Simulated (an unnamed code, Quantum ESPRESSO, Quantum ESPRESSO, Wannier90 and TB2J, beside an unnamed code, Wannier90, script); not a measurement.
# TB2J couplings of FeCo against the force theorem without a model

How far can couplings from a Wannier model of FeCo be trusted?

Method: PBE, plane waves, collinear spins, in Quantum ESPRESSO, Wannier90 and TB2J, beside the unnamed code.

### Step 1. Starting point

It takes space group Pm-3m (No. 221, cubic). The conventional cell has a = 2.857 Å, b = 2.857 Å, c = 2.857 Å, α = 90.00°, β = 90.00°, γ = 90.00°. Nearest to Fe lie 8 Co at 2.47 Å. Nearest to Co lie 8 Fe at 2.47 Å. Farther neighbours are not listed.

The cell is taken from the Crystallography Open Database. 

### Step 2. The magnetic state

Isotropic couplings come from the two spin channels of a collinear state, so this run has no spin–orbit coupling. It also sets the energy scale for the windows.

Starting order: signs +−+− on the magnetic atoms.

The input, scf.in:

```
&control
  calculation = 'scf', prefix = 'w', outdir = './tmp', pseudo_dir = './pseudo'
/
&system
  ibrav = 0, nat = 4, ntyp = 4
  ecutwfc = 72
  occupations = 'smearing', smearing = 'fd', degauss = 0.003675
  nbnd = 55
  nspin = 2
  starting_magnetization(1) = 0.262
  starting_magnetization(2) = -0.262
  starting_magnetization(3) = 0.176
  starting_magnetization(4) = -0.176
/
&electrons
  conv_thr = 1e-09, mixing_beta = 0.4, mixing_mode = 'plain', electron_maxstep = 100
/
CELL_PARAMETERS angstrom
 5.71400000 0.00000000 0.00000000
 2.85700000 2.85700000 0.00000000
 2.85700000 0.00000000 2.85700000
ATOMIC_SPECIES
 Fe1 1.0 Fe.upf
 Fe2 1.0 Fe.upf
 Co1 1.0 Co.upf
 Co2 1.0 Co.upf
ATOMIC_POSITIONS crystal
 Fe1 0.75000000 0.50000000 0.50000000
 Fe2 0.25000000 0.50000000 0.50000000
 Co1 0.00000000 0.00000000 0.00000000
 Co2 0.50000000 0.00000000 0.00000000
K_POINTS automatic
 6 6 6 0 0 0
```

Command:

```bash
$ OMP_NUM_THREADS=1 mpirun -n 2 pw.x -nk 2 -in scf.in > scf.out
```

The program printed:

```text
[excerpt: banner, timings and solver notes left out]
Program PWSCF v.7.5 starts
     bravais-lattice index     =            0
     lattice parameter (alat)  =      10.7979  a.u.
     unit-cell volume          =     314.7439 (a.u.)^3
     number of atoms/cell      =            4
     number of atomic types    =            4
     number of electrons       =        66.00
     number of Kohn-Sham states=           55
     kinetic-energy cutoff     =      72.0000  Ry
     charge density cutoff     =     288.0000  Ry
     scf convergence threshold =      1.0E-09
     mixing beta               =       0.4000
     number of iterations used =            8  plain     mixing
     Exchange-correlation= PBE
                           (   1   4   3   4   0   0   0)
     celldm(1)=  10.797895  celldm(2)=   0.000000  celldm(3)=   0.000000
     celldm(4)=   0.000000  celldm(5)=   0.000000  celldm(6)=   0.000000
     crystal axes: (cart. coord. in units of alat)
               a(1) = (   1.000000   0.000000   0.000000 )
               a(2) = (   0.500000   0.500000   0.000000 )
               a(3) = (   0.500000   0.000000   0.500000 )
     reciprocal axes: (cart. coord. in units 2 pi/alat)
               b(1) = (  1.000000 -1.000000 -1.000000 )
               b(2) = (  0.000000  2.000000  0.000000 )
               b(3) = (  0.000000  0.000000  2.000000 )
     PseudoPot. # 1 for Fe read from file:
     ./pseudo/Fe.upf
     Pseudo is Norm-conserving + core correction, Zval = 16.0
     Generated using ONCVPSP code by D. R. Hamann
     PseudoPot. # 2 for Fe read from file:
     ./pseudo/Fe.upf
     Pseudo is Norm-conserving + core correction, Zval = 16.0
     Generated using ONCVPSP code by D. R. Hamann
     PseudoPot. # 3 for Co read from file:
     ./pseudo/Co.upf
     Pseudo is Norm-conserving + core correction, Zval = 17.0
     Generated using ONCVPSP code by D. R. Hamann
     PseudoPot. # 4 for Co read from file:
     ./pseudo/Co.upf
     Pseudo is Norm-conserving + core correction, Zval = 17.0
     Generated using ONCVPSP code by D. R. Hamann
     atomic species   valence    mass     pseudopotential
     Fe1              16.00     1.00000     Fe( 1.00)
     Fe2              16.00     1.00000     Fe( 1.00)
     Co1              17.00     1.00000     Co( 1.00)
     Co2              17.00     1.00000     Co( 1.00)
[... cut ...]
    15.4953  16.1474  16.1474  16.7464  16.9093  16.9093  17.2896  17.6415
    17.6415  18.5671  18.5671  19.0703  19.0703  20.3785  24.5340  24.5340
    25.6759  25.6759  26.6495  27.2975  30.6141  30.6141  31.8017  36.3507
    36.9196  36.9196  37.3117  37.3117  39.9877  41.9757  43.6816
          k = 0.3333-0.3333-1.3333 (  3231 PWs)   bands (ev):
   -76.8310 -76.8298 -71.0348 -67.8765 -40.0806 -40.0796 -40.0787 -40.0578
   -40.0572 -40.0561 -37.1499 -37.1481 -37.1476 -33.8449 -33.8435 -33.8433
    12.2639  13.1753  13.9076  14.2299  14.5005  14.6071  14.8332  15.5289
    15.7850  15.9966  16.0769  16.2485  16.9495  16.9630  17.3476  17.4059
    17.7717  18.4598  18.5747  19.0252  19.0381  19.3057  22.0367  22.3181
    25.2881  27.7184  28.3993  29.5061  29.8374  33.3461  34.2195  34.2507
    35.7625  38.4229  38.7252  39.1980  39.6946  42.0458  42.8191
          k =-0.5000 0.5000 0.5000 (  3214 PWs)   bands (ev):
   -76.8305 -76.8299 -71.0346 -67.8763 -40.0683 -40.0683 -40.0675 -40.0666
   -40.0666 -40.0665 -37.1497 -37.1473 -37.1473 -33.8449 -33.8429 -33.8429
    12.4821  12.7401  14.1263  14.1263  14.5988  14.5988  14.7002  15.5132
    15.5132  15.9402  15.9958  15.9958  16.9950  16.9950  17.4831  17.4831
    17.8918  18.5011  18.5011  19.0470  19.0470  19.2095  24.6101  24.6101
    25.0430  25.0430  26.6017  27.2648  33.4801  33.4801  33.6287  33.6287
    35.4881  35.4945  40.9510  40.9510  41.1885  41.1885  41.3252
     the Fermi energy is    18.0782 ev
!    total energy              =   -1113.38321311 Ry
     estimated scf accuracy    <          5.0E-10 Ry
     smearing contrib. (-TS)   =      -0.00136605 Ry
     internal energy E=F+TS    =   -1113.38184706 Ry
     The total energy is F=E-TS. E is the sum of the following terms:
     one-electron contribution =    -476.14496160 Ry
     hartree contribution      =     280.29334169 Ry
     xc contribution           =    -183.09808828 Ry
     ewald contribution        =    -734.43213887 Ry
     total magnetization       =     0.00 Bohr mag/cell
     absolute magnetization    =     6.28 Bohr mag/cell
     convergence has been achieved in  29 iterations
     XML data file, charge density, pseudopotentials, collected wavefunctions
     Called by init_run:
     Called by electrons:
     Called by c_bands:
     Called by *egterg:
     Called by h_psi:
                                        0.00s GPU  (    1256 calls)
     General routines
     Parallel routines
=------------------------------------------------------------------------------=
   JOB DONE.
=------------------------------------------------------------------------------=
=------------------------------------------------------------------------------=
   JOB DONE.
=------------------------------------------------------------------------------=
```

Wall time 2.8 min (2 MPI ranks of Arm Neoverse V2, shared host).

Numbers from this step:

```yaml
fermi_energy: 18.08 eV
magnetization: 0 μB
absolute_magnetization: 6.28 μB
```

Spin moment in the sphere by atom:

```csv
atom,spin moment in the sphere (μB)
Fe1,2.93
Fe2,-2.93
Co3,0.00
Co4,0.00
```

The run ends antiferromagnetic; some typed moments changed sign, turned or fell under 0.15 μB.

### Step 3. Non-self-consistent run

This interface needs every point of a uniform mesh, without symmetry, and many empty states for the outer window.

The input, nscf.in:

```
&control
  calculation = 'nscf', prefix = 'w', outdir = './tmp', pseudo_dir = './pseudo', verbosity = 'low'
/
&system
  ibrav = 0, nat = 4, ntyp = 4
  ecutwfc = 72
  occupations = 'smearing', smearing = 'fd', degauss = 0.003675
  nbnd = 90
  nspin = 2
  starting_magnetization(1) = 0.262
  starting_magnetization(2) = -0.262
  starting_magnetization(3) = 0.176
  starting_magnetization(4) = -0.176
  nosym = .true., noinv = .true.
/
&electrons
  conv_thr = 1e-09, mixing_beta = 0.4, mixing_mode = 'plain', electron_maxstep = 100, diago_full_acc = .true.
/
CELL_PARAMETERS angstrom
 5.71400000 0.00000000 0.00000000
 2.85700000 2.85700000 0.00000000
 2.85700000 0.00000000 2.85700000
ATOMIC_SPECIES
 Fe1 1.0 Fe.upf
 Fe2 1.0 Fe.upf
 Co1 1.0 Co.upf
 Co2 1.0 Co.upf
ATOMIC_POSITIONS crystal
 Fe1 0.75000000 0.50000000 0.50000000
 Fe2 0.25000000 0.50000000 0.50000000
 Co1 0.00000000 0.00000000 0.00000000
 Co2 0.50000000 0.00000000 0.00000000
K_POINTS crystal
64
 0.0000000000 0.0000000000 0.0000000000 0.01562500
 0.0000000000 0.0000000000 0.2500000000 0.01562500
 0.0000000000 0.0000000000 0.5000000000 0.01562500
 ... (the rest of the uniform mesh)
```

Command:

```bash
$ OMP_NUM_THREADS=1 mpirun -n 2 pw.x -nk 2 -in nscf.in > nscf.out
```

The program printed:

```text
[excerpt: banner, timings and solver notes left out]
[banner, memory and clock lines left out]
     bravais-lattice index     =            0
     lattice parameter (alat)  =      10.7979  a.u.
     unit-cell volume          =     314.7439 (a.u.)^3
     number of atoms/cell      =            4
     number of atomic types    =            4
     number of electrons       =        66.00
     number of Kohn-Sham states=           90
     kinetic-energy cutoff     =      72.0000  Ry
     charge density cutoff     =     288.0000  Ry
[...]
new r_m :   0.1786 (alat units)  1.9287 (a.u.) for type    4
     The potential is recalculated from file :
     ./tmp/w.save/charge-density
     Starting wfcs are   40 randomized atomic wfcs +   50 random wfcs
     Band Structure Calculation
     End of band structure calculation
     Number of k-points >= 100: set verbosity='high' to print the bands.
     the Fermi energy is    18.0316 ev
     (compare with:    18.0782 eV, computed in scf)
     XML data file, pseudopotentials, collected wavefunctions
                                        0.00s GPU  (    2500 calls)
                                        0.00s GPU  (    2500 calls)
```

Wall time 5.2 min (2 MPI ranks).

### Step 4. The interface to Wannier90, spin up

Overlaps and projections are written for Wannier90; the same call with spin_component = 'down' serves the other channel.

The input, pw2wan.in:

```
&inputpp
  outdir = './tmp', prefix = 'w', seedname = 'w_up'
  write_mmn = .true., write_amn = .true., spin_component = 'up'
/
```

Command:

```bash
$ OMP_NUM_THREADS=1 mpirun -n 2 pw2wannier90.x -in pw2wan.in > pw2wannier90_up.out
```

The program printed:

```text
[excerpt: banner, timings and solver notes left out]
[banner, memory and clock lines left out]
     Reading nscf_save data
     ./tmp/w.save/
     IMPORTANT: XC functional enforced from input :
     Exchange-correlation= PBE
                           (   1   4   3   4   0   0   0)
     Any further DFT definition will be discarded
     Please, verify this is what you really want
     Reading collected, re-writing distributed wavefunctions
      Spin CASE ( up )
  Wannier mode is: standalone
  -----------------
  *** Reading nnkp
  -----------------
[...]
[... cut ...]
    0.500000    0.000000    0.000000  2  4  1    1.000000
    0.500000    0.000000    0.000000  2  5  1    1.000000
  Reading data about k-point neighbours
  All neighbours are found
  Opening pp-files
  *** Compute  A projections
  Number of local k points =      128
  AMN calculated
  ---------------
  *** Compute  M
  ---------------
  Number of local k points =      128
  MMN calculated
  *** Orbital terms are not computed
  *** SHC terms are not computed
  ----------------
  *** Write bands
  ----------------
  *** Plot info is not printed
  *** Parity info is not printed
  ------------
  *** Stop pp
  ------------
     Internal routines:
     Internal routines:
```

It took 56 s on 2 MPI ranks; 1.9 min of CPU time.

### Step 5. Subspace and localisation, spin up

Wannier90 first disentangles the subspace, then fixes the gauge.

The input, w_up.win:

```
num_wann = 36
num_bands = 74
exclude_bands = 1-16
dis_win_max = 66.49
dis_froz_max = 20.08
dis_num_iter = 200
dis_conv_tol = 1e-7
dis_mix_ratio = 0.8
num_iter = 100
conv_tol = 1e-6
conv_window = 4
num_print_cycles = 50
guiding_centres = true
write_hr = true
write_xyz = true
begin projections
f=0.750000,0.500000,0.500000:s;p;d
f=0.250000,0.500000,0.500000:s;p;d
f=0.000000,0.000000,0.000000:s;p;d
f=0.500000,0.000000,0.000000:s;p;d
end projections
begin unit_cell_cart
ang
 5.71400000 0.00000000 0.00000000
 2.85700000 2.85700000 0.00000000
 2.85700000 0.00000000 2.85700000
end unit_cell_cart
begin atoms_frac
Fe 0.75000000 0.50000000 0.50000000
Fe 0.25000000 0.50000000 0.50000000
Co 0.00000000 0.00000000 0.00000000
Co 0.50000000 0.00000000 0.00000000
end atoms_frac
mp_grid = 4 4 4
begin kpoints
 0.0000000000 0.0000000000 0.0000000000
 0.0000000000 0.0000000000 0.2500000000
 0.0000000000 0.0000000000 0.5000000000
 ... (the rest of the uniform mesh)
end kpoints
```

Command:

```bash
$ OMP_NUM_THREADS=1 mpirun -n 2 wannier90.x w_up > wannier90_up.out
```

The program printed:

```text
[excerpt: banners, tables of k-points and intermediate centres left out]
                                    SYSTEM
                                    ------
                              Lattice Vectors (Ang)
                    a_1     5.714000   0.000000   0.000000
                    a_2     2.857000   2.857000   0.000000
                    a_3     2.857000   0.000000   2.857000
                   Unit Cell Volume:      46.64023  (Ang^3)
                        Reciprocal-Space Vectors (Ang^-1)
                    b_1     1.099612  -1.099612  -1.099612
[...]
 All done: wannier90 exiting
```

This step gave:

```yaml
gauge_invariant_spread: 19.91 Å²
diagonal_spread: 1.17e-5 Å²
off_diagonal_spread: 12.54 Å²
total_spread: 32.46 Å²
```

Interpolated by postw90 (geninterp) along a path through the zone, the model misses the run's bands near the Fermi energy by 5.9 meV r.m.s. (40 meV at most).

### Step 6. Subspace and localisation, spin down

w_dn.win is the same file as w_up.win; the overlaps are those of the other spin channel.

Command:

```bash
$ OMP_NUM_THREADS=1 mpirun -n 2 wannier90.x w_dn > wannier90_dn.out
```

The program printed:

```text
[excerpt: banners, tables of k-points and intermediate centres left out]
                                    SYSTEM
                                    ------
                              Lattice Vectors (Ang)
                    a_1     5.714000   0.000000   0.000000
                    a_2     2.857000   2.857000   0.000000
                    a_3     2.857000   0.000000   2.857000
                   Unit Cell Volume:      46.64023  (Ang^3)
                        Reciprocal-Space Vectors (Ang^-1)
                    b_1     1.099612  -1.099612  -1.099612
[...]
 All done: wannier90 exiting
```

This step gave:

```yaml
gauge_invariant_spread: 19.91 Å²
diagonal_spread: 1.17e-5 Å²
off_diagonal_spread: 12.54 Å²
total_spread: 32.46 Å²
```

Interpolated by postw90 (geninterp) along a path through the zone, the model misses the run's bands near the Fermi energy by 5.9 meV r.m.s. (40 meV at most).

(Continued in part 2 of 2.)

[Logs and program files are shortened in this print: banners, set-up blocks, solver, clock and traceback lines can be left out without a mark of their own.]

[Logs are printed without paths, hosts, clocks, repeated set-up lines and the standing remarks that a program may print on its own settings, such as how far it seeks lower states.]

[Hosts, paths, dates, database ids (printed as entryN), source tags and the programs' standing remarks are cut or masked in the printed files.]

[Where a cell is said to come from a database of computed structures, the database is the Materials Project.]

[Lattice constants of own cells that a recipe calls measured were typed without a cited source.]
